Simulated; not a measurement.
# NaTiO2: checking a spin model with pencil and paper

The couplings of NaTiO2 come from one DFT run. What ordering temperature do they give in mean field, and can the program's values be reproduced by hand?

Program: an electronic-structure code. Level of theory: r²SCAN with U = 1.2 eV on Ti d; plane-wave spin-polarised DFT, collinear, default PAW files, exchange couplings from one run's states. Results are calculated unless marked as measured.

In doubt: couplings from runs with rigid moments are approximate, which bears on exchange couplings and what follows from them.

## (1) The structure

The structure is trigonal, space group R-3m (No. 166). Conventional cell: a = 3.013 Å, b = 3.013 Å, c = 16.197 Å, α = 90.00°, β = 90.00°, γ = 120.00°. Nearest to Na lie 6 O at 2.35 Å. Nearest to Ti lie 6 O at 2.07 Å. Nearest to O lie 3 Ti at 2.07 Å and 3 Na at 2.35 Å. Farther neighbours and most contacts between anions are not listed.

This is not the lowest state: the start «ferro +» had converged 10 meV an atom lower before its run was cut in a later stage, so the results are those of an excited state.

## (2) Given

input.yaml

```yaml
crystal:
  lattice:
    - [3.0131829, 1.7396619584, 10.7980909796]
    - [0.0, 1.7396619584, 10.7980909796]
    - [1.50659145, -0.8698309793, 10.7980909796]
  atoms:
    - { symbol: Na, position: [0.0, 0.0, 0.0] }
    - { symbol: Na, position: [0.5, 0.0, 0.0] }
    - { symbol: Ti, position: [0.75, 0.5, 0.5], spin: 0.7 }
    - { symbol: Ti, position: [0.25, 0.5, 0.5], spin: -0.7 }
    - { symbol: O, position: [0.618098195, 0.76380361, 0.76380361] }
    - { symbol: O, position: [0.118098195, 0.76380361, 0.76380361] }
    - { symbol: O, position: [0.881901805, 0.23619639, 0.23619639] }
    - { symbol: O, position: [0.381901805, 0.23619639, 0.23619639] }
magnetization:
  spin_polarized: true
kpoints:
  mp_grid: { grid: [6, 12, 12] }
  band_path:
    path:
      - [0.0, 0.0, 0.0]
      - [0.5, 0.5, 0.5]
      - [1.1580147064, 0.8290073532, 0.5]
      - [0.8419852935, 0.5, 0.1709926468]
      - [0.5, 0.5, 0.0]
      - [0.0, 0.0, 0.0]
      - [0.6709926468, 0.3354963234, 0.0]
    npoints: 11
hamiltonian:
  xc: r2scan
  hubbard:
    sites: [{ species: Ti, l: d, u_eff: 1.2, starting_ns: occupation_matrices }]
scf:
  occupations: { method: fermi_dirac, width: 0.1 }
  lower_state_search: "off"
output:
  write_bands: true
  eigenstates:
    nscf_kmesh: { grid: [7, 14, 14] }
    top_band: c49
    exchange_couplings: { magnetic: [{ species: Ti }] }
checkpoint:
  read: ground.run
```

On the command line:

```
$ dft run input.yaml --threads 2 --pin off --max-ram 5120MiB --backend cpu --events-out ev --progress --plain --runs-dir out
```

Numbers of over 12 decimals in the logs are rounded to 6 here.

The program printed:

```text
Warning: checkpoint.read: basis.fft_grid_basis: the saved state records [[1, -1, 0], [0, 1, 0], [0, -1, 1]]; without it this run's FFT boxes would lie on [[1, 0, -1], [0, 1, -1], [0, 0, 1]]; this run lays them on the saved basis, on which the saved density and orbitals are stored
[...]
k-point 1 ↑: bands = [... 29 lower, 7.4218, 7.5856, 7.6571, 11.1626, 11.2798, 12.6414, 13.3094, 13.4788, ... 5 higher]
  k-point 2 ↑: bands = [... 29 lower, 7.3279, 7.4342, 7.4905, 11.1442, 11.5948, 12.7034, 13.1029, 13.6970, ... 5 higher]
  k-point 97 ↓: bands = [... 29 lower, 7.7216, 7.7270, 7.7270, 11.1472, 11.1472, 12.6338, 13.3688, 13.3688, ... 5 higher]
Occupation matrices written to <dir>
[key lines of the parts left out:]
SCF converged after 15 iterations
Magnetization: 0.0000 μB (33.0000 up, 33.0000 down)
Free energy (F): -10269.598526 eV
Fermi energy:    11.627809 eV
```

Run time: 6.3 min. Hardware: 2 threads of Arm Neoverse V2, shared host; peak memory 2.6 GiB; 12 min of CPU time.

No rotation is typed; constrained moments failed or did not fit here, and the run fell back to rigid ones.

This run about the antiferromagnetic state, at rigid moments, gave the couplings below. The convention is E = −Σ J_ij e_i·e_j over ordered pairs of unit vectors, so every pair counts twice and J > 0 favours parallel moments. The Ti atoms that carry the moments see the same couplings, so one of them stands for all; s is +1 for neighbours whose moment is parallel in this state and −1 for opposed ones.

```csv
distance (Å),neighbours z,s,J (meV)
3.01,6,+1,11.7
5.22,6,+1,-0.192
5.67,6,-1,-0.0327
6.03,6,+1,0.193
6.42,6,-1,-0.00116
7.09,12,-1,-0.0195
7.97,12,+1,-0.0788
8.28,12,-1,-0.00099
8.81,6,-1,0.00149
9.04,6,+1,-0.355
```

Shells beyond 9.04 Å are left out: from this cut on the running sum stays, over the next shells, within 2.5 % of the sum out to 11.7 Å, so closeness to the program's value is partly built in; the exercise shows the formula.

## (3) Mean-field temperature

Replace the neighbours of one spin by their thermal mean, ⟨e_j⟩ = s_j m ẑ. Since each pair enters the energy twice, the spin feels E = −h e_z with h = 2 J₀ m and J₀ = Σ z s J. A classical unit vector in this field has m = L(h/k_BT), and the Langevin function starts as L(x) ≈ x/3. A solution with m ≠ 0 first appears where 2 J₀/(3 k_BT) = 1.

| distance (Å) | z × s × J | term (meV) | running J₀ (meV) | 2 J₀/3k_B (K) |
| --- | --- | --- | --- | --- |
| 3.01 | 6 × (+1) × (11.7) | 70.2 | 70.2 | 543 |
| 5.22 | 6 × (+1) × (-0.192) | -1.15 | 69.0 | 534 |
| 5.67 | 6 × (-1) × (-0.0327) | 0.196 | 69.2 | 536 |
| 6.03 | 6 × (+1) × (0.193) | 1.16 | 70.4 | 545 |
| 6.42 | 6 × (-1) × (-0.00116) | 0.00696 | 70.4 | 545 |
| 7.09 | 12 × (-1) × (-0.0195) | 0.234 | 70.6 | 547 |
| 7.97 | 12 × (+1) × (-0.0788) | -0.946 | 69.7 | 539 |
| 8.28 | 12 × (-1) × (-0.00099) | 0.0119 | 69.7 | 539 |
| 8.81 | 6 × (-1) × (0.00149) | -0.00894 | 69.7 | 539 |
| 9.04 | 6 × (+1) × (-0.355) | -2.13 | 67.6 | 523 |

With k_B = 0.08617 meV/K: T = 2 × 67.57 / (3 × 0.08617) = 523 K. The program, summing all shells, gives 523 K.

## (4) Energies of other orders

The energy of a collinear order is −Σ z s J a spin, with the signs s of that order. Summed by program over every pair out to 11.7 Å, against the free energies of self-consistent runs at a smearing of 0.1 eV (meV a magnetic atom, above «antiferro q=(1/2,1/2,1/2) +−»; q in fractions of the reciprocal vectors of the smallest cell):

| typed order | from the couplings | self-consistent | largest moment (μB) |
| --- | --- | --- | --- |
| antiferro q=(0,0,1/2) +− | 88.7 | 88.6 | 0.54 |
| antiferro q=(0,1/2,1/2) +− | 88.4 | 88.6 | 0.54 |

## (5) What came out

| Property | Result |
| --- | --- |
| J₀ from the table | 67.6 meV |
| mean-field temperature by hand | 523 K |
| mean-field temperature of the program | 523 K |

**Reading.** The table gives J₀ = 67.6 meV and a mean-field temperature of 523 K, 0.078 % from the program's value. Summed by distance, the neighbours at 3.01 Å support the order most, with 70.2 meV. The negative terms, 4 of 10, work against the order and lower J₀ by 4.24 meV together. The couplings miss the energies of the other orders by up to 1 %; leaving out the last 1 Å of pairs moves the sums by up to 0.0134 meV. Mean field leaves out fluctuations and overshoots; the program gave no Tyablikov temperature for this state.

To bear in mind: Couplings at another state differ pair by pair by 40 % of their summed size (both at rigid moments), so a Heisenberg model is only rough here. In sibling runs with other settings (doping; 2 of 2 at rigid moments) the mean-field temperature, where this order stays the lowest by its couplings, runs from 501 to 525 K. This exercise is set only for crystals whose listed pairs give the program's mean-field value within 4 %, so that agreement is no test of the method. Temperatures are for classical spins of fixed length. Couplings at rigid moments can miss size and sign. This is not the lowest state: the start «ferro +» had converged 10 meV an atom lower before its run was cut in a later stage, so the results are those of an excited state. The cell is a computed entry of a database, at its computed volume; whether it is the phase that this substance takes at low temperature was not checked, so the results belong to this structure alone. Left out of this account: 2 Monte Carlo runs that failed a check (kept pairs that miss the full mean field or do not join the spins in all directions, a cold end out of equilibrium, or a doubtful anisotropy). The program's own search for lower states was off in the run that this rests on. This state has no gap, for one spin at least. Whether the real crystal is a metal was not checked: correlation or a distortion that this level or cell lacks can open a gap in such compounds, and a U can create order in a metal.

[Logs and program files are shortened in this print: banners, set-up blocks, solver, clock and traceback lines can be left out without a mark of their own.]

[Logs are printed without paths, hosts, clocks, repeated set-up lines and the standing remarks that a program may print on its own settings, such as how far it seeks lower states.]

[Hosts, paths, dates, database ids (printed as entryN), source tags and the programs' standing remarks are cut or masked in the printed files.]

[Where a cell is said to come from a database of computed structures, the database is the Materials Project.]
